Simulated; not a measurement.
# Charge state −1 of Tl_Zn in ZnO (P6_3mc)

How does the lattice of ZnO (P6_3mc) respond to Tl_Zn at charge −1, and which states lie at the filling edge? The model is a cell of 72 host atoms with 1 Zn taken out and 1 Tl put in.

Method: plane-wave PAW DFT, r2SCAN; relaxation and single points of a defect supercell at fixed charge in a uniform background.

## Step 1: The starting structure

The cell holds 72 atoms: 35 Zn, 36 O and 1 Tl. Its edges and angles: a = 9.705 Å, b = 9.705 Å, c = 10.424 Å, α = 90.0°, β = 90.0°, γ = 120.0°. It derives from ZnO (space group P6_3mc). Nearest the centre at fractional (0.444, 0.556, 0.500): Tl38 at 0.00 Å, O11 at 1.97 Å, O43 at 1.97 Å, O35 at 1.97 Å, O40 at 1.98 Å, Zn9 at 3.21 Å, Zn41 at 3.21 Å, Zn13 at 3.21 Å. The cell carries charge −1.

As a file:

```xyz
72
Lattice="9.7047 0.0000 0.0000 -4.8523 8.4045 0.0000 0.0000 0.0000 10.4244" Properties=species:S:1:pos:R:3 pbc="T T T"
Zn    1.6174    0.9338    2.6083
Zn    0.0000    1.8677    0.0022
O     1.6174    0.9338    4.5862
O     0.0000    1.8677    1.9801
Zn    1.6174    0.9338    7.8205
Zn    0.0000    1.8677    5.2144
O     1.6174    0.9338    9.7984
O     0.0000    1.8677    7.1923
Zn    0.0000    3.7353    2.6083
Zn   -1.6174    4.6692    0.0022
O     0.0000    3.7353    4.5862
O    -1.6174    4.6692    1.9801
Zn    0.0000    3.7353    7.8205
Zn   -1.6174    4.6692    5.2144
O     0.0000    3.7353    9.7984
O    -1.6174    4.6692    7.1923
Zn   -1.6174    6.5368    2.6083
Zn   -3.2349    7.4707    0.0022
O    -1.6174    6.5368    4.5862
O    -3.2349    7.4707    1.9801
Zn   -1.6174    6.5368    7.8205
Zn   -3.2349    7.4707    5.2144
O    -1.6174    6.5368    9.7984
O    -3.2349    7.4707    7.1923
Zn    4.8523    0.9338    2.6083
Zn    3.2349    1.8677    0.0022
O     4.8523    0.9338    4.5862
O     3.2349    1.8677    1.9801
Zn    4.8523    0.9338    7.8205
Zn    3.2349    1.8677    5.2144
O     4.8523    0.9338    9.7984
O     3.2349    1.8677    7.1923
Zn    3.2349    3.7353    2.6083
Zn    1.6174    4.6692    0.0022
O     3.2349    3.7353    4.5862
O     1.6174    4.6692    1.9801
Zn    3.2349    3.7353    7.8205
Tl    1.6174    4.6692    5.2144
O     3.2349    3.7353    9.7984
O     1.6174    4.6692    7.1923
Zn    1.6174    6.5368    2.6083
Zn    0.0000    7.4707    0.0022
O     1.6174    6.5368    4.5862
O     0.0000    7.4707    1.9801
Zn    1.6174    6.5368    7.8205
Zn    0.0000    7.4707    5.2144
O     1.6174    6.5368    9.7984
O     0.0000    7.4707    7.1923
Zn    8.0872    0.9338    2.6083
Zn    6.4698    1.8677    0.0022
O     8.0872    0.9338    4.5862
O     6.4698    1.8677    1.9801
Zn    8.0872    0.9338    7.8205
Zn    6.4698    1.8677    5.2144
O     8.0872    0.9338    9.7984
O     6.4698    1.8677    7.1923
Zn    6.4698    3.7353    2.6083
Zn    4.8523    4.6692    0.0022
O     6.4698    3.7353    4.5862
O     4.8523    4.6692    1.9801
Zn    6.4698    3.7353    7.8205
Zn    4.8523    4.6692    5.2144
O     6.4698    3.7353    9.7984
O     4.8523    4.6692    7.1923
Zn    4.8523    6.5368    2.6083
Zn    3.2349    7.4707    0.0022
O     4.8523    6.5368    4.5862
O     3.2349    7.4707    1.9801
Zn    4.8523    6.5368    7.8205
Zn    3.2349    7.4707    5.2144
O     4.8523    6.5368    9.7984
O     3.2349    7.4707    7.1923
```

Known beforehand: the electronic dielectric constant, (5.30, 5.30, 5.34), and the static one, (10.07, 10.07, 10.93), from a response run on this crystal (DFPT, PBEsol) at that run's own cell.

The cell's shortest repeat is 9.7 Å.

## Step 2: Relaxing the atoms, r2SCAN

Each atom starts 0.05 Å or so off its site in a random direction: a symmetric start keeps its symmetry, and would miss off-centre moves and Jahn–Teller distortions. Forces are taken at one point at (¼, ¼, ¼). The cell holds 1 electron more than the neutral one, with a uniform background that keeps it neutral on the whole.

Input file qm1.relax/input.yaml:

```yaml
crystal:
  lattice:
    - [3.23489549, 0.0, 0.0]
    - [-1.61744775, 2.80150168, 0.0]
    - [0.0, 0.0, 5.2122085]
  atoms:
    - { symbol: Zn, position: [0.66666667, 0.33333333, 0.50041752] }
    - { symbol: Zn, position: [0.33333333, 0.66666667, 0.00041752] }
    - { symbol: O, position: [0.66666667, 0.33333333, 0.87989248] }
    - { symbol: O, position: [0.33333333, 0.66666667, 0.37989248] }
  supercell: [3, 3, 2]
  defects: [{ substitution: { at: 37, symbol: Tl } }]
total_charge: -1
basis:
  ecutwfc: 500
  xc_grid: 2
hamiltonian:
  xc: r2scan
  pseudopotentials: { kind: paw, paw: { folder: soft_1 } }
kpoints:
  mp_grid: { grid: [1, 1, 1], shift: [0.25, 0.25, 0.25] }
scf:
  occupations: { method: fixed }
  max_iter: 60
output:
  forces: true
  charged_corrections: { epsilon: [5.3, 5.3, 5.34], static_epsilon: [10.07, 10.07, 10.93] }
relax:
  f_tol: 0.02
  max_steps: 80
  random_displacement: { amplitude: 0.05, seed: 5957 }
checkpoint:
  write: "../qm1.relax.run"
  compress: false
  write_wavefunctions: true
  write_every: 100000
```

Started as:

```
$ dft run input.yaml --threads 4 --pin off --max-ram 15073MiB --backend cpu --events-out ev --progress --plain --runs-dir out
```

Numbers of over 12 decimals in the logs are rounded to 6 here.

Output:

```text
[... repeated set-up lines and file paths are left out, and long positions are rounded to six places ...]
Engine: dft, aarch64-unknown-linux-gnu
Pseudopotentials: kind: paw
Pseudopotential: Zn, paw, valence charge 12, recommended cutoff 500 eV (meta_gga), soft_1/Zn.paw
Pseudopotential: O, paw, valence charge 6, recommended cutoff 500 eV (meta_gga), soft_1/O.paw
Pseudopotential: Tl, paw, valence charge 13, recommended cutoff 500 eV (meta_gga), soft_1/Tl.paw
Functional definition: r2SCAN
  parameter k0 = 0.174
  parameter k1 = 0.065
  parameter a1 = 4.9479
  exchange = r2scan_x(k0 = k0, k1 = k1, a1 = a1)
  correlation = r2scan_c
Crystal: 72 atoms, lattice volume = 850.248 Å³
Basis set: ecut = 500 eV, 21561 PW (Γ), exchange–correlation on 144×144×160 points (8 copies of the dense FFT grid, shifted against one another)
Bands: 397, of which v1, the nominal top of the filled ones, is band 325 counted from 1 (324 counted from 0)
Symmetry: 1 space group operations
k-points: 1
Non-local potential: Zn, projectors of the file, l = 0: 2, l = 1: 2, l = 2: 3, l = 3: 1
Non-local potential: O, projectors of the file, l = 0: 2, l = 1: 2, l = 2: 1
Non-local potential: Tl, projectors of the file, l = 0: 2, l = 1: 2, l = 2: 2, l = 3: 1
PAW form: soft (Blöchl's): semilocal exchange-correlation on the pseudo side does not see the compensation charge
PAW frozen core: Zn, regenerated for the run's functional (the file was generated under x = pbe(κ = 0.804, μ = 0.219515), c = pbe(β = 0.066725))
PAW frozen core: O, regenerated for the run's functional (the file was generated under x = pbe(κ = 0.804, μ = 0.219515), c = pbe(β = 0.066725))
PAW frozen core: Tl, regenerated for the run's functional (the file was generated under x = pbe(κ = 0.804, μ = 0.219515), c = pbe(β = 0.066725))
PAW one-centre angular grid: Zn, 590 points (default); XC on 160 Gauss nodes
PAW one-centre angular grid: O, 302 points (default); XC on 160 Gauss nodes
PAW one-centre angular grid: Tl, 590 points (default); XC on 160 Gauss nodes
Initial density: superposition of atomic densities (chi_scale 0.1, normalization cell, long waves kept (reshape's long-wave potential 0.11 eV rms))
Initial wavefunctions: pseudopotential atomic-orbital guess
Functional: x = r2scan, c = r2scan; τ floored in thin density (d = 2e-4 eV/Å³)
SCF iter   1: F=—  HF=-148350.408167 eV  |F-HF|=—  |Δ(HF+E_count)|=         —  Δρ=1.15e-1  dr2=5.86e1  dr2_τ=1.70e0  ethr=3.10e-3  ⟨swp⟩=5.0  Hψ=1453  notcnv=0  defer=70
preconditioner: auto → Resta (q_TF=auto, 2.609 Å⁻¹)  ε∞=5.8  [insulator: Δε(μ)=0.792 eV  Ē_g=14.847 eV  n_scr=242 (ndim 8)  ℏωp=32.5 eV  f_vac=0.000  ε∞_Penn≈5.8]
SCF iter   2: F=—  HF=-148337.022878 eV  |F-HF|=—  |Δ(HF+E_count)|=    1.34e1  Δρ=2.86e-2  dr2=5.77e0  dr2_τ=2.87e-1  ethr=3.10e-3  ⟨swp⟩=3.0  Hψ=730  notcnv=0  defer=70
SCF iter   3: F=—  HF=-148336.491971 eV  |F-HF|=—  |Δ(HF+E_count)|=   5.31e-1  Δρ=2.04e-2  dr2=2.70e0  dr2_τ=6.64e-2  ethr=8.87e-4  ⟨swp⟩=2.0  Hψ=719  notcnv=0  defer=70
SCF iter   4: F=—  HF=-148336.476530 eV  |F-HF|=—  |Δ(HF+E_count)|=   1.54e-2  Δρ=7.45e-3  dr2=2.21e-1  dr2_τ=1.01e-2  ethr=4.16e-4  ⟨swp⟩=2.0  Hψ=621  notcnv=0  defer=70
SCF iter   5: F=—  HF=-148336.643138 eV  |F-HF|=—  |Δ(HF+E_count)|=   1.67e-1  Δρ=3.30e-3  dr2=9.13e-2  dr2_τ=6.35e-3  ethr=3.40e-5  ⟨swp⟩=2.0  Hψ=719  notcnv=0  defer=70
SCF iter   6: F=—  HF=-148336.618592 eV  |F-HF|=—  |Δ(HF+E_count)|=   2.45e-2  Δρ=1.11e-3  dr2=5.52e-3  dr2_τ=1.18e-4  ethr=1.40e-5  ⟨swp⟩=3.0  Hψ=652  notcnv=0  defer=70
SCF iter   7: F=—  HF=-148336.622165 eV  |F-HF|=—  |Δ(HF+E_count)|=   3.57e-3  Δρ=3.19e-4  dr2=6.17e-4  dr2_τ=5.16e-5  ethr=8.50e-7  ⟨swp⟩=2.0  Hψ=657  notcnv=0  defer=70
SCF iter   8: F=—  HF=-148336.622369 eV  |F-HF|=—  |Δ(HF+E_count)|=   2.04e-4  Δρ=2.35e-4  dr2=3.28e-4  dr2_τ=3.08e-5  ethr=9.49e-8  ⟨swp⟩=3.0  Hψ=657  notcnv=0  defer=70
SCF iter   9: F=—  HF=-148336.622282 eV  |F-HF|=—  |Δ(HF+E_count)|=   8.71e-5  Δρ=5.19e-5  dr2=1.47e-5  dr2_τ=5.50e-7  ethr=5.04e-8  ⟨swp⟩=2.0  Hψ=655  notcnv=0  defer=70
SCF iter  10: F=-148336.622277 eV  HF=-148336.622284 eV  |F-HF|=7.87e-6  |Δ(HF+E_count)|=   2.67e-6  Δρ=3.60e-5  dr2=6.99e-6  dr2_τ=4.76e-7  ethr=1.54e-9  ⟨swp⟩=4.0  Hψ=1335  notcnv=0
SCF 1 converged in 10 iterations: F = -148336.622277 eV  dr2 = 6.99e-6
  greatest PAW one-centre occupation: 0.987 electrons in one spin orbital (limit 2), on the Zn atom at site 57 (counted from 0), in its partial waves of l = 2
relax step   1: F+E_penalty+E_count = -148336.62227661 eV  Δ(F+E_penalty+E_count) = +0.000e0 eV  max|allowed force component| = 5.193e0 eV/Å  Δτ_max = 0.0000 Å  (10 SCF iters, dr2 threshold 1.00e-5 eV, accepted)
[... the SCF cycles and remarks between the steps are left out from here to the last step ...]
relax step   2: F+E_penalty+E_count = -148339.39716830 eV  Δ(F+E_penalty+E_count) = -2.775e0 eV  max|allowed force component| = 1.874e0 eV/Å  Δτ_max = 0.1718 Å  (7 SCF iters, dr2 threshold 1.00e-4 eV, accepted)
relax step   3: F+E_penalty+E_count = -148340.66427969 eV  Δ(F+E_penalty+E_count) = -1.267e0 eV  max|allowed force component| = 1.141e0 eV/Å  Δτ_max = 0.2000 Å  (7 SCF iters, dr2 threshold 1.00e-4 eV, accepted)
relax step   4: F+E_penalty+E_count = -148341.01349629 eV  Δ(F+E_penalty+E_count) = -3.492e-1 eV  max|allowed force component| = 4.800e-1 eV/Å  Δτ_max = 0.1965 Å  (7 SCF iters, dr2 threshold 1.00e-4 eV, accepted)
relax step   5: F+E_penalty+E_count = -148341.07135553 eV  Δ(F+E_penalty+E_count) = -5.786e-2 eV  max|allowed force component| = 6.291e-1 eV/Å  Δτ_max = 0.1453 Å  (7 SCF iters, dr2 threshold 4.08e-5 eV, accepted)
relax step   6: F+E_penalty+E_count = -148341.13582172 eV  Δ(F+E_penalty+E_count) = -6.447e-2 eV  max|allowed force component| = 1.563e-1 eV/Å  Δτ_max = 0.2000 Å  (6 SCF iters, dr2 threshold 7.01e-5 eV, accepted)
relax step   7: F+E_penalty+E_count = -148341.14637902 eV  Δ(F+E_penalty+E_count) = -1.056e-2 eV  max|allowed force component| = 5.663e-2 eV/Å  Δτ_max = 0.0259 Å  (7 SCF iters, dr2 threshold 1.53e-6 eV, accepted)
relax step   8: F+E_penalty+E_count = -148341.14707101 eV  Δ(F+E_penalty+E_count) = -6.920e-4 eV  max|allowed force component| = 5.769e-2 eV/Å  Δτ_max = 0.0145 Å  (7 SCF iters, accepted)
relax step   9: F+E_penalty+E_count = -148341.14745416 eV  Δ(F+E_penalty+E_count) = -3.831e-4 eV  max|allowed force component| = 8.390e-3 eV/Å  Δτ_max = 0.0133 Å  (7 SCF iters, dr2 threshold 4.37e-7 eV, accepted)
iter 1 solved again at ethr=4.09e-12 eV; its pass at ethr=3.10e-3 eV (dr2=2.66e-8 eV) is discarded
SCF iter   1: F=—  HF=-148341.147454 eV  |F-HF|=—  |Δ(HF+E_count)|=         —  Δρ=2.06e-6  dr2=2.65e-8  dr2_τ=1.51e-9  ethr=4.09e-12  ⟨swp⟩=3.0  Hψ=1378  notcnv=0  defer=66
SCF iter   2: F=-148341.147454 eV  HF=-148341.147454 eV  |F-HF|=3.90e-9  |Δ(HF+E_count)|=   1.07e-8  Δρ=1.15e-6  dr2=1.03e-8  dr2_τ=3.94e-10  ethr=4.08e-12  ⟨swp⟩=3.0  Hψ=1019  notcnv=0
SCF 10 converged in 2 iterations: F = -148341.147454 eV  dr2 = 1.03e-8
relax step  10: F+E_penalty+E_count = -148341.14745417 eV  Δ(F+E_penalty+E_count) = -5.588e-9 eV  max|allowed force component| = 8.394e-3 eV/Å  Δτ_max = 0.0000 Å  (2 SCF iters, accepted)
NSCF: frozen V_eff on 1 k-points
the band table was solved once a step of the walk had ended and its energy, with any forces and stress, was formed, with the checks that follow a solve (1540 applications of the Hamiltonian). They found nothing against the state; [...]
iter 1 solved again at ethr=1.59e-12 eV; its pass at ethr=3.10e-3 eV (dr2=1.03e-8 eV) is discarded
SCF iter   1: F=—  HF=-148341.147454 eV  |F-HF|=—  |Δ(HF+E_count)|=         —  Δρ=1.16e-6  dr2=1.03e-8  dr2_τ=3.95e-10  ethr=1.59e-12  ⟨swp⟩=2.0  Hψ=1428  notcnv=0
SCF iter   2: F=-148341.147454 eV  HF=-148341.147454 eV  |F-HF|=1.31e-9  |Δ(HF+E_count)|=   3.73e-9  Δρ=7.53e-7  dr2=5.20e-9  dr2_τ=1.13e-10  ethr=1.58e-12  ⟨swp⟩=2.0  Hψ=726  notcnv=0
SCF 11 converged in 2 iterations: F = -148341.147454 eV  dr2 = 5.20e-9
NSCF: frozen V_eff on 1 k-points
the band table was solved once a step of the walk had ended and its energy, with any forces and stress, was formed, with the checks that follow a solve (1111 applications of the Hamiltonian). They found nothing against the state; [...]
SCF converged after 2 iterations
Free energy (F): -148341.147454 eV
Harris-Foulkes:  -148341.147454 eV  (|F-HF|=1.31e-9)
Internal energy: -148341.147454 eV  (E = F + TS)
E sigma→0 (E₀):  -148341.147454 eV
Fermi energy:    8.222500 eV
--- Per-component energies (eV) ---
  E_band       = 954.946884
  E_kinetic    = 11491.036854
  E_local      = -78919.738046  (includes V_loc(G=0)·N_el)
  E_nonlocal   = 31308.831431
  E_hartree    = 29808.170099
  E_xc         = -5165.078975
  E_vxc        = -5591.380080  (∫ρ·V_xc dr)
  E_paw        = -83305.106954  (= ΣΔE_a)
  E_vpaw       = -17281.146825  (= ΣTr[D̂ρ^β])
  E_aug_tail   = 0.011689  (compensation charges beyond the density's cutoff)
  E_vtau       = 330.992781  (kinetic-family band-sum trace: ∫τ·v_τ [+ j·A + Jᵃ·Aᵃ] dr)
  E_ewald      = -53552.771635
  E_core_change = -6.501917  (= ΣΔE_core)
  E_smearing   = -0.000000  (= −TS)
  E_closure    = 0.000000  (closes the sum)
  E_deformation_potential = -14.391023  (in the stress; not in F)
  Σ components = -148341.147454   (vs F -148341.147454, Δ=0.00e0)
--- Forces (eV/Å), atoms counted from 1 ---
  atom   1  Zn     0.00470263    -0.00517204     0.00172306
  atom   2  Zn    -0.00236236     0.00185180    -0.00045869
  [... 6 atoms left out ...]
  atom   9  Zn     0.00358473    -0.00405649     0.00294513
  [... 1 atom left out ...]
  atom  11  O     -0.00836861     0.00080116     0.00015380
  [... 1 atom left out ...]
  atom  13  Zn     0.00446648    -0.00350019     0.00230391
  [... 19 atoms left out ...]
  atom  33  Zn     0.00490199    -0.00402563     0.00008222
  [... 1 atom left out ...]
  atom  35  O     -0.00507373     0.00406461     0.00467642
  [... 2 atoms left out ...]
  atom  38  Tl     0.00587516    -0.00347871     0.00400219
  [... 1 atom left out ...]
  atom  40  O      0.00086341    -0.00482127    -0.00169619
  atom  41  Zn     0.00566323    -0.00194572     0.00067933
  [... 1 atom left out ...]
  atom  43  O     -0.00470883     0.00247547    -0.00054165
  [... 1 atom left out ...]
  atom  45  Zn     0.00568855    -0.00358843     0.00370845
  [... 27 atoms left out ...]
  max |Σ_I F_I| component: 2.70e-2 eV/Å
--- Charged-cell corrections in eV (Makov–Payne, q = -1.000 e, ε = [10.070, 10.070, 10.930]) ---
  F (periodic)     = -148341.147454  (uncorrected; the corrections below are reported, never added to it)
  E_corr1          = +0.209311  (monopole, q²α_M/2ε̄L, of the cell on which ε is isotropic)
  F Makov-Payne    = -148340.938143  (F + E_corr1; no measured alignment; for a localised charge, not one spread in a band: unchecked)
  no potential alignment in this run, which stands beside a crystal: run the host's input off dft write-host-input, and read the two finished runs by dft place-levels (neither reads a slab, a wire or a sheet, whose cell leaves a vacuum)
--- Band table (eV) ---
  k-point 0: bands = ["-11.9470", "-11.8359", "-11.7738", "-11.7560", [... 389 left out ...] "17.8865", "17.9708", "18.0196", "18.0853"]
--- Relaxed structure (10 steps of the walk, 10 accepted, 0 SCFs on fresh bases) ---
  F+E_penalty+E_count = -148341.14745417 eV   max|allowed force component| = 8.394e-3 eV/Å
  atoms:
    - { symbol: Zn, position: [0.221092, 0.109611, 0.251908] }
    - { symbol: Zn, position: [0.106581, 0.215357, 0.000919] }
    [... 6 atoms left out ...]
    - { symbol: Zn, position: [0.221324, 0.443283, 0.236459] }
    [... 1 atom left out ...]
    - { symbol: O, position: [0.188723, 0.427149, 0.420211] }
    [... 1 atom left out ...]
    - { symbol: Zn, position: [0.213821, 0.439763, 0.760337] }
    [... 19 atoms left out ...]
    - { symbol: Zn, position: [0.554678, 0.443245, 0.236535] }
    [... 1 atom left out ...]
    - { symbol: O, position: [0.570060, 0.427890, 0.420577] }
    [... 2 atoms left out ...]
    - { symbol: Tl, position: [0.442833, 0.554626, 0.519381] }
    [... 1 atom left out ...]
    - { symbol: O, position: [0.443285, 0.554257, 0.769584] }
    - { symbol: Zn, position: [0.554438, 0.776490, 0.236573] }
    [... 1 atom left out ...]
    - { symbol: O, position: [0.570306, 0.808765, 0.420350] }
    [... 1 atom left out ...]
    - { symbol: Zn, position: [0.557699, 0.783734, 0.760199] }
    [... 27 atoms left out ...]
```

It took 4.7 min on 4 threads of Arm Neoverse V2, shared host; peak memory 2.9 GiB; 18 min of CPU time.

Step by step:

| step | energy less that of the first step (eV) | largest force component (eV/Å) |
| --- | --- | --- |
| 1 | 0.0000 | 5.1930 |
| 2 | -2.7749 | 1.8740 |
| 3 | -4.0420 | 1.1410 |
| 4 | -4.3912 | 0.4800 |
| 5 | -4.4491 | 0.6291 |
| 6 | -4.5135 | 0.1563 |
| 7 | -4.5241 | 0.0566 |
| 8 | -4.5248 | 0.0577 |
| 9 | -4.5252 | 0.0084 |
| 10 | -4.5252 | 0.0084 |

The atoms that moved most (Å, from the sites as typed, ahead of the random displacement, the mean shift of all atoms taken out):

| atom | dx | dy | dz | length |
| --- | --- | --- | --- | --- |
| O40 | 0.001 | -0.001 | 0.830 | 0.830 |
| O11 | -0.236 | -0.136 | -0.206 | 0.341 |
| O43 | -0.002 | 0.270 | -0.205 | 0.339 |
| O35 | 0.227 | -0.130 | -0.202 | 0.330 |
| Tl38 | -0.006 | 0.002 | 0.199 | 0.199 |
| Zn34 | 0.000 | 0.000 | -0.195 | 0.195 |
| O15 | -0.098 | -0.054 | 0.114 | 0.160 |
| O47 | -0.004 | 0.113 | 0.113 | 0.160 |

The largest force component ends at 0.0084 eV/Å, within the tolerance of 0.02 eV/Å. The energy fell by 4.53 eV, counted from the randomly displaced start.

Neighbours of Tl38 at the end:

| atom | distance (Å) |
| --- | --- |
| O35 | 2.370 |
| O43 | 2.372 |
| O11 | 2.373 |
| O40 | 2.608 |
| Zn45 | 3.164 |
| Zn13 | 3.164 |
| Zn37 | 3.168 |
| Zn14 | 3.238 |
| Zn6 | 3.238 |
| Zn70 | 3.239 |
| Zn46 | 3.241 |
| Zn30 | 3.245 |
| Zn62 | 3.248 |

[end of part 1 of 2]

[Logs are printed without paths, hosts, clocks, repeated set-up lines and the standing remarks that a program may print on its own settings, such as how far it seeks lower states.]

[Hosts, paths, dates, database ids (printed as entryN), source tags and the programs' standing remarks are cut or masked in the printed files.]

[A defect's name tells the site on which it was built; relaxed atoms can leave that site.]

[For some hosts the program warned that the k-mesh of the response run may be too coarse for force constants and the static dielectric constant; such warnings are not shown here.]
